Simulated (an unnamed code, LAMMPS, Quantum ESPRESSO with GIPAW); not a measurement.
# Si4B2Ca5O16: from melt to NMR spectrum, part 3 of 3

LAMMPS, the unnamed code and Quantum ESPRESSO with GIPAW; PBE.

So far. Step 3 (Field gradients): Valence density in the bc plane at fractional x = 0.046, with atoms of Si and Ca and O within 0.2 Å of it. It is the smooth field of the valence electrons, not physical close to the nuclei.

### 5. Magnetic response

Level of this step: DFT, PBE, plane-wave PAW (pslibrary 1.0.0 recipes), scalar-relativistic, GIPAW shieldings (Quantum ESPRESSO with GIPAW).

A weak, long-wave magnetic field induces currents, and the field that they make at each nucleus is its shielding.

File nmr.in:

```
&inputgipaw
  job = 'nmr'
  prefix = 'x'
  tmp_dir = './tmp/'
  restart_mode = 'from_scratch'
  verbosity = 'low'
  q_gipaw = 0.01
  spline_ps = .true.
  conv_threshold = 1.0d-12
  use_nmr_macroscopic_shape = .false.
  pawproj(1) = .true.
  pawproj(2) = .true.
  pawproj(3) = .true.
  pawproj(4) = .true.
/
```

On the command line:

```
$ mpirun -np 8 gipaw.x -in nmr.in > nmr.out
```

What it wrote:

```text
[banner, memory and clock lines left out]
[a note of our patched build left out]

     Parallelizing q-star over 1 images

     IMPORTANT: XC functional enforced from input :
     Exchange-correlation= PBE
                           (   1   4   3   4   0   0   0)
     Any further DFT definition will be discarded
     Please, verify this is what you really want

     Check: negative core charge=   -0.000004

     negative rho (up, down):  3.759E-05 0.000E+00
[...]
projs nearly linearly dependent: l=0  n1,n2= 1, 2  s=  0.99170024
[...]
alpha_pv=     77.3993 eV

     spline_ps is .false., expect some extrapolation errors

     q-space interpolation up to    60.00 Rydberg

     GIPAW job: nmr
     NMR macroscopic correction: no
[...]
Computing the magnetic susceptibility     isolve=0    ethr=  0.1000E-11
     Starting from scratch
     k-point #    1 of     4      pool #  1
[...]
End of magnetic susceptibility calculation

     f-sum rule (1st term):
          -162.8036         -0.0109         -0.0087
            -0.0101       -162.8527          0.0105
            -0.0098          0.0104       -162.8555

     f-sum rule (2nd term):
            -4.1062          0.0049          0.0059
             0.0047         -4.0859         -0.0076
             0.0061         -0.0077         -4.0754

     f-sum rule (should be  -166.9717):
          -166.9099         -0.0059         -0.0029
            -0.0054       -166.9386          0.0029
            -0.0038          0.0027       -166.9309

[... susceptibilities left out ...]
     Contributions to the NMR chemical shifts: -------------------------------

     Macroscopic shape contribution in ppm:                    0.00
             0.0000          0.0000          0.0000
             0.0000          0.0000          0.0000
             0.0000          0.0000          0.0000

     Core contribution in ppm:

     Atom  1  Si  pos: ( -0.031825  1.095594  0.967264)  core sigma:         837.79
     Atom  2  Si  pos: (  0.145866  0.713518  0.189860)  core sigma:         837.79
     Atom  3  Si  pos: (  0.909854  0.273066  0.178204)  core sigma:         837.79
     Atom  4  Si  pos: (  0.292078  0.229972  0.690158)  core sigma:         837.79
     Atom  5  B   pos: (  0.689410  0.739482  0.565229)  core sigma:         165.26
     Atom  6  B   pos: (  0.589885  0.222400  0.942909)  core sigma:         165.26
     Atom  7  Ca  pos: ( -0.037203  1.028740  0.471194)  core sigma:        1265.05
     Atom  8  Ca  pos: (  0.831305  0.347676  0.653492)  core sigma:        1265.05
     Atom  9  Ca  pos: (  0.213900  0.706861  0.710025)  core sigma:        1265.05
     Atom 10  Ca  pos: (  0.466482  1.027207  0.399641)  core sigma:        1265.05
     Atom 11  Ca  pos: (  0.620140  0.782608  0.004223)  core sigma:        1265.05
     Atom 12  O   pos: (  0.031945  0.516978  0.232850)  core sigma:         271.07
     Atom 13  O   pos: (  0.753136  0.318417  0.010088)  core sigma:         271.07
     Atom 14  O   pos: (  0.198906  0.817466  0.386118)  core sigma:         271.07
     Atom 15  O   pos: (  0.298158  0.157784  0.478427)  core sigma:         271.07
     Atom 16  O   pos: (  0.817132  0.196847  0.370096)  core sigma:         271.07
[...]
Atom 27  O   pos: (  0.221395  0.040853  0.812584)  core sigma:         271.07

     Bare contribution in ppm:

     Atom  1  Si  pos: ( -0.031825  1.095594  0.967264)  bare sigma:         -27.44
[...]
Atom  2  Si  pos: (  0.145866  0.713518  0.189860)  bare sigma:         -26.66
[...]
Atom  3  Si  pos: (  0.909854  0.273066  0.178204)  bare sigma:         -27.20
[...]
Atom  4  Si  pos: (  0.292078  0.229972  0.690158)  bare sigma:         -27.60
[...]
Atom  5  B   pos: (  0.689410  0.739482  0.565229)  bare sigma:         -58.80
[...]
Atom  3  Si  pos: (  0.909854  0.273066  0.178204)  Total sigma:         415.84
[...]
Si      3    anisotropy:     70.37    eta:    0.5921
[...]
Atom  4  Si  pos: (  0.292078  0.229972  0.690158)  Total sigma:         403.12
[...]
Si      4    anisotropy:     93.06    eta:    0.7056
[...]
Atom  5  B   pos: (  0.689410  0.739482  0.565229)  Total sigma:          65.17
[...]
B       5    anisotropy:      7.03    eta:    0.1686
[...]
Atom  6  B   pos: (  0.589885  0.222400  0.942909)  Total sigma:          71.03
[...]
B       6    anisotropy:     40.71    eta:    0.8814
[...]
Atom  7  Ca  pos: ( -0.037203  1.028740  0.471194)  Total sigma:        1068.03
[...]
Ca      7    anisotropy:    -99.10    eta:    0.6067
[...]
Atom  8  Ca  pos: (  0.831305  0.347676  0.653492)  Total sigma:        1064.37
[...]
Ca      8    anisotropy:     73.49    eta:    0.2969
[...]
Atom  9  Ca  pos: (  0.213900  0.706861  0.710025)  Total sigma:        1070.24
[...]
Ca      9    anisotropy:    -55.96    eta:    0.5178
[...]
Atom 10  Ca  pos: (  0.466482  1.027207  0.399641)  Total sigma:        1045.41
[...]
Ca     10    anisotropy:    137.66    eta:    0.4685
[...]
Atom 11  Ca  pos: (  0.620140  0.782608  0.004223)  Total sigma:        1111.62
[...]
Ca     11    anisotropy:    -54.84    eta:    0.9788
[...]
Atom 12  O   pos: (  0.031945  0.516978  0.232850)  Total sigma:         207.89
[...]
O      12    anisotropy:     95.73    eta:    0.0822
[...]
Atom 13  O   pos: (  0.753136  0.318417  0.010088)  Total sigma:         158.66
[...]
O      13    anisotropy:    -69.04    eta:    0.1665
[...]
Atom 14  O   pos: (  0.198906  0.817466  0.386118)  Total sigma:         114.86
[...]
O      14    anisotropy:     31.09    eta:    0.8041
[...]
Atom 15  O   pos: (  0.298158  0.157784  0.478427)  Total sigma:         104.20
[...]
O      15    anisotropy:     88.96    eta:    0.4570
[...]
Atom 16  O   pos: (  0.817132  0.196847  0.370096)  Total sigma:         127.63
[...]
O      16    anisotropy:     66.05    eta:    0.4919
[...]
Atom 17  O   pos: (  0.047829  0.154498  0.124239)  Total sigma:         179.96
[...]
O      17    anisotropy:     44.33    eta:    0.3711
[...]
Atom 18  O   pos: (  0.315406  0.686110  0.044231)  Total sigma:         116.35
[...]
O      18    anisotropy:    -85.08    eta:    0.6851
[...]
Atom 19  O   pos: (  0.150385  0.402150  0.725944)  Total sigma:          93.79
[...]
O      19    anisotropy:    -85.67    eta:    0.5835
[...]
Atom 20  O   pos: ( -0.023836  0.848781  0.086776)  Total sigma:         169.13
[...]
O      20    anisotropy:     42.53    eta:    0.2045
[...]
Atom 21  O   pos: (  0.857087  0.669992  0.638853)  Total sigma:          63.20
[...]
O      21    anisotropy:    177.79    eta:    0.4632
[...]
Atom 22  O   pos: (  0.691069  0.806632  0.381440)  Total sigma:          37.73
[...]
O      22    anisotropy:    176.32    eta:    0.6267
[...]
Atom 23  O   pos: (  0.507515  0.276736  0.771440)  Total sigma:         164.17
[...]
O      23    anisotropy:    -80.69    eta:    0.7242
[...]
Atom 24  O   pos: (  0.576764  0.030724  0.057216)  Total sigma:          70.89
[...]
O      24    anisotropy:    162.13    eta:    0.7500
[...]
Atom 25  O   pos: (  0.851265  0.024534  0.762753)  Total sigma:         132.25
[...]
O      25    anisotropy:     24.08    eta:    0.9845
[...]
Atom 26  O   pos: (  0.528667  0.760479  0.673989)  Total sigma:          62.25
[...]
O      26    anisotropy:    123.70    eta:    0.6097
[...]
Atom 27  O   pos: (  0.221395  0.040853  0.812584)  Total sigma:         168.11
[...]
O      27    anisotropy:     46.64    eta:    0.5530
[...]
```

This build of gipaw.x prints that it isn't audited and that its numbers are no references by themselves.

The f-sum rule, a check on cutoff and mesh, is missed by at most 0.062 electrons on its diagonal, or 0.002 an atom.

### 6. NMR parameters atom by atom

A spectrum shows classes of sites and no single atoms, so each atom is labelled by its neighbours.

To turn shieldings into shifts, lines fitted to measured solids are used. 29Si: δ = (307.6 − σ) / 1.246, zero at TMS, fitted to 11 measured sites in Al2Si2O5(OH)4, Al2SiO5, BaSiO3, Li2Si2O5, LiAlSi2O6, Mg3Si4O10(OH)2, Na2Si2O5, SiO2 and SrLi2SiO4 and others, with a scatter of 1.4 ppm (standard error over the points kept); 11B: δ = (94.1 − σ) / 0.982, zero at BF3·OEt2, fitted to 4 measured sites in BN, Ca(BH4)2, CaB2Si2O8 and Na2Al2B2O7, with a scatter of 0.19 ppm (standard error over the points kept). Those crystals were relaxed in atoms and cell by the unnamed code on the PAW set used for this model (soft_1). The σ that goes into the lines is σ_iso plus the shape term of a spherical sample, 7.4 ppm here. No line is used for 43Ca: fewer than four measured compounds were at hand. The silicon line rests on four-coordinate oxides alone. NaBH4 (an ordered model of a disordered phase, 8 ppm off the line) was left out of the boron fit.

The shieldings hold no macroscopic shape term. Neighbours count within bond cut-offs, each next neighbour once, also across a shared edge; Qn counts bridges to any network cation, and angles are those at anions between two network cations; modifiers count anions within a fixed reach (Li 2.6, Na and Ca 3.0, Sr 3.2, Ba 3.4, K 3.45 Å to O), and bonds to H stay out of an anion's mean; (×n) marks like atoms. Qn is a tetrahedron with n bridging anions; a number in brackets is a coordination number. C_Q is for 11B, 17O and 43Ca.

```
atom       surroundings         further  mean bond (Å)  bridge angle (°)  σ_iso (ppm)  span (ppm)  δ_iso (ppm)  C_Q (MHz)   η_Q
 Si1                 Q3       next 3 Si          1.643               129        404.1        88.3        -83.4          -     -
 Si2                 Q2       next 2 Si          1.651               146        416.0       120.9        -93.0          -     -
 Si3                 Q3  next 1 B, 2 Si          1.643               140        415.8        84.3        -92.8          -     -
 Si4                 Q2  next 1 B, 1 Si          1.643               125        403.1       114.9        -82.6          -     -
  B5               B[3]               -          1.396                 -         65.2         7.4         21.9       2.50  0.03
  B6               B[3]       next 2 Si          1.389               125         71.0        52.7         15.9       2.42  0.52
 Ca7              Ca[7]               -          2.514                 -         1068         119            -      -5.22  0.53
 Ca8              Ca[6]               -          2.398                 -         1064          81            -       2.74  0.38
 Ca9              Ca[6]               -          2.469                 -         1070          66            -      -3.54  0.08
Ca10              Ca[6]               -          2.424                 -         1045         159            -       6.63  0.57
Ca11              Ca[6]               -          2.493                 -         1112          73            -      -3.17  0.30
 O12   bridging Si-O-Si               -          1.633               161        207.9        98.4            -      -6.51  0.07
 O13    bridging B-O-Si       near 1 Ca          1.552               121        158.7        72.9            -      -4.79  0.05
 O14  non-bridging Si-O       near 3 Ca          1.630                 -        114.9        39.4            -      -3.47  0.13
 O15  non-bridging Si-O       near 2 Ca          1.598                 -        104.2       102.5            -      -2.56  0.47
 O16  non-bridging Si-O       near 3 Ca          1.616                 -        127.6        76.9            -      -3.10  0.18
 O17   bridging Si-O-Si       near 1 Ca          1.668               137        180.0        49.8            -      -5.51  0.27
 O18  non-bridging Si-O       near 2 Ca          1.608                 -        116.3       104.5            -      -3.44  0.39
 O19  non-bridging Si-O       near 2 Ca          1.612                 -         93.8       102.3            -      -3.18  0.45
 O20   bridging Si-O-Si       near 1 Ca          1.689               130        169.1        45.4            -      -5.10  0.54
 O21   non-bridging B-O       near 3 Ca          1.398                 -         63.2       205.2            -       4.41  0.65
 O22   non-bridging B-O       near 3 Ca          1.397                 -         37.7       213.2            -       4.46  0.63
 O23    bridging B-O-Si       near 1 Ca          1.545               129        164.2       100.2            -      -5.41  0.65
 O24   non-bridging B-O       near 2 Ca          1.325                 -         70.9       202.7            -       4.34  0.59
 O25  non-bridging Si-O       near 3 Ca          1.601                 -        132.3        32.0            -      -2.62  0.35
 O26   non-bridging B-O       near 3 Ca          1.394                 -         62.2       148.8            -      -3.40  0.97
 O27   bridging Si-O-Si       near 1 Ca          1.663               121        168.1        55.2            -      -4.10  0.84
```

Gathered by surroundings (P_Q = |C_Q| (1 + η²/3)^½):

```
nucleus       surroundings  atoms  scale  mean (ppm)     range (ppm)  mean P_Q (MHz)
   29Si                 Q2      2  δ_iso       -87.8  -93.0 to -82.6               -
   29Si                 Q3      2  δ_iso       -88.1  -92.8 to -83.4               -
    11B               B[3]      2  δ_iso        18.9    15.9 to 21.9            2.52
    17O   non-bridging B-O      4  σ_iso        58.5    37.7 to 70.9            4.48
    17O  non-bridging Si-O      6  σ_iso       114.8   93.8 to 132.3            3.12
    17O    bridging B-O-Si      2  σ_iso       161.4  158.7 to 164.2            5.29
    17O   bridging Si-O-Si      4  σ_iso       181.3  168.1 to 207.9            5.50
   43Ca              Ca[7]      1  σ_iso        1068               -            5.46
   43Ca              Ca[6]      4  σ_iso        1073    1045 to 1112            4.14
```

Simulated spectrum: 29Si MAS at 20 kHz, 16.4 T (138.8 MHz), lines broadened by 4 ppm; rigid lattice, with dipolar and J couplings left out.

δ (ppm), intensity and a bar:
```
    -66.2       0.00 
    -67.5       0.00 
    -68.7       0.00 
    -69.9       0.01 
    -71.2       0.01 
    -72.4       0.01 
    -73.6       0.01 
    -74.9       0.02 
    -76.1       0.02 #
    -77.3       0.03 #
    -78.6       0.07 ##
    -79.8       0.21 ######
    -81.1       0.52 ################
    -82.3       0.89 ###########################
    -83.0       0.97 #############################
    -83.5       0.93 ############################
    -84.8       0.59 ##################
    -86.0       0.26 ########
    -87.2       0.11 ###
    -88.5       0.10 ###
    -89.7       0.21 ######
    -91.0       0.52 ################
    -92.2       0.91 ###########################
    -92.9       1.00 ##############################
    -93.4       0.95 #############################
    -94.7       0.59 ##################
    -95.9       0.24 #######
    -97.1       0.08 ##
    -98.4       0.03 #
    -99.6       0.02 #
   -100.8       0.02 
   -102.1       0.01 
   -103.3       0.01 
   -104.6       0.01 
   -105.8       0.01 
   -107.0       0.00 
   -108.3       0.00 
   -109.4       0.00
```

Well-separated maxima, weaker and overlapping ones left out (ppm: height): -83.0: 0.97, -92.9: 1.00.

Simulated spectrum: 11B fast MAS, 18.8 T (256.9 MHz), central transition to second order, lines broadened by 1.2 ppm; rigid lattice, with dipolar and J couplings and satellite transitions left out.

δ (ppm), intensity and a bar:
```
     26.3       0.00 
     25.7       0.00 
     25.1       0.01 
     24.5       0.01 
     23.9       0.01 
     23.3       0.02 #
     22.6       0.03 #
     22.0       0.11 ###
     21.4       0.49 ###############
     20.8       0.97 #############################
     20.6       1.00 ##############################
     20.2       0.92 ############################
     19.6       0.81 ########################
     19.0       0.86 ##########################
     18.7       0.88 ##########################
     18.3       0.82 ########################
     17.7       0.43 #############
     17.1       0.20 ######
     16.5       0.18 #####
     15.9       0.30 #########
     15.3       0.55 #################
     14.7       0.79 ########################
     14.0       0.96 #############################
     13.7       0.97 #############################
     13.4       0.97 #############################
     12.8       0.88 ##########################
     12.2       0.61 ##################
     11.6       0.37 ###########
     11.0       0.21 ######
     10.4       0.11 ###
      9.7       0.04 #
      9.1       0.02 #
      8.5       0.01 
      7.9       0.01 
      7.3       0.00 
      6.7       0.00 
      6.0       0.00 
      5.4       0.00 
      4.9       0.00
```

Well-separated maxima, weaker and overlapping ones left out (ppm: height): 20.6: 1.00, 18.7: 0.88, 13.7: 0.97.

### 7. Beside measured glasses

The compositions differ from the model's, so these are comparisons of like units and no test of the model as a whole.

```csv
nucleus,unit,quantity,"model, mean",atoms,measured,in,source
11B,B[3],δ_iso,18.9 ppm,2,17.4 ppm,0.124Na2O–0.124CaO–0.501B2O3–0.251SiO2,“Improved Magnetization Transfers among Quadrupolar Nuclei in Two-Dimensional Homonuclear Correlation NMR Experiments Applied to Inorganic Network Structures” (2020; pmc:7024165)
11B,B[3],P_Q,2.52 MHz,2,2.66 MHz,0.124Na2O–0.124CaO–0.501B2O3–0.251SiO2,“Improved Magnetization Transfers among Quadrupolar Nuclei in Two-Dimensional Homonuclear Correlation NMR Experiments Applied to Inorganic Network Structures” (2020; pmc:7024165)
```

### 8. What came out

| Property | Result |
| --- | --- |
| non-bridging anions per network cation | 1.67 |
| share of four-coordinate boron | 0 of 2 |
| 29Si in Q2 | 2 atoms, mean δ_iso -87.8 ppm |
| 29Si in Q3 | 2 atoms, mean δ_iso -88.1 ppm |
| 11B, B with 3 neighbours | 2 atoms, mean δ_iso 18.9 ppm, mean P_Q 2.52 MHz |
| 17O, non-bridging B-O | 4 atoms, mean σ_iso 58.5 ppm, mean P_Q 4.48 MHz |
| 17O, non-bridging Si-O | 6 atoms, mean σ_iso 114.8 ppm, mean P_Q 3.12 MHz |
| 17O, bridging B-O-Si | 2 atoms, mean σ_iso 161.4 ppm, mean P_Q 5.29 MHz |
| 17O, bridging Si-O-Si | 4 atoms, mean σ_iso 181.3 ppm, mean P_Q 5.50 MHz |
| 43Ca, Ca with 7 neighbours | 1 atom, mean σ_iso 1068 ppm, mean P_Q 5.46 MHz |
| 43Ca, Ca with 6 neighbours | 4 atoms, mean σ_iso 1073 ppm, mean P_Q 4.14 MHz |

The 27 atoms fall into 9 classes of surroundings; 29Si covers δ_iso -93.0 to -82.6 ppm over Q2 and Q3. The mean 29Si shift doesn't fall clearly at every step from Q2 to Q3 here (-0.3 ppm per bridge), as the usual order would have it; the next neighbours differ from site to site, which moves the shift too. Non-bridging oxygens have smaller couplings than bridging ones (mean P_Q 3.7 against 5.4 MHz), as their bonds to the modifiers are more ionic. The 43Ca classes overlap, and bond length explains only part of their spread (correlation with the shift (read from the shieldings) -0.54 over 5 atoms). The cell shrank by 5.3 % in volume. The model's mean 11B shift in B[3] lies 1.5 ppm from the measured value. The shares of structural units belong to this one small cell, cooled at 20 K/ps, and are not those of a real glass; strain and the lack of motion tend to raise C_Q of tetrahedral and modifier sites. In tests on four oxide crystals this set-up gave field gradients 4 to 9 % above those of a second PAW code at oxygen, and 6 % below at Al in corundum. Semilocal functionals place the empty d states of Ca too low, which deshields neighbouring O and F too much. The k mesh (2×2×2, shifted) is coarse and was not converged for this cell.

[Banner, clock, file and message-heading lines were taken out of the pw.x and gipaw.x logs.]

[Logs are printed without paths, hosts, clocks, repeated set-up lines and the standing remarks that a program may print on its own settings, such as how far it seeks lower states.]

[Hosts, paths, dates, database ids (printed as entryN), source tags and the programs' standing remarks are cut or masked in the printed files.]

[Where a shifted k mesh is named, it is that of the shielding runs; field gradients and relaxations by the unnamed code can have run on the unshifted mesh.]

[This study's Quantum ESPRESSO runs used a patched development version (8.0dev).]
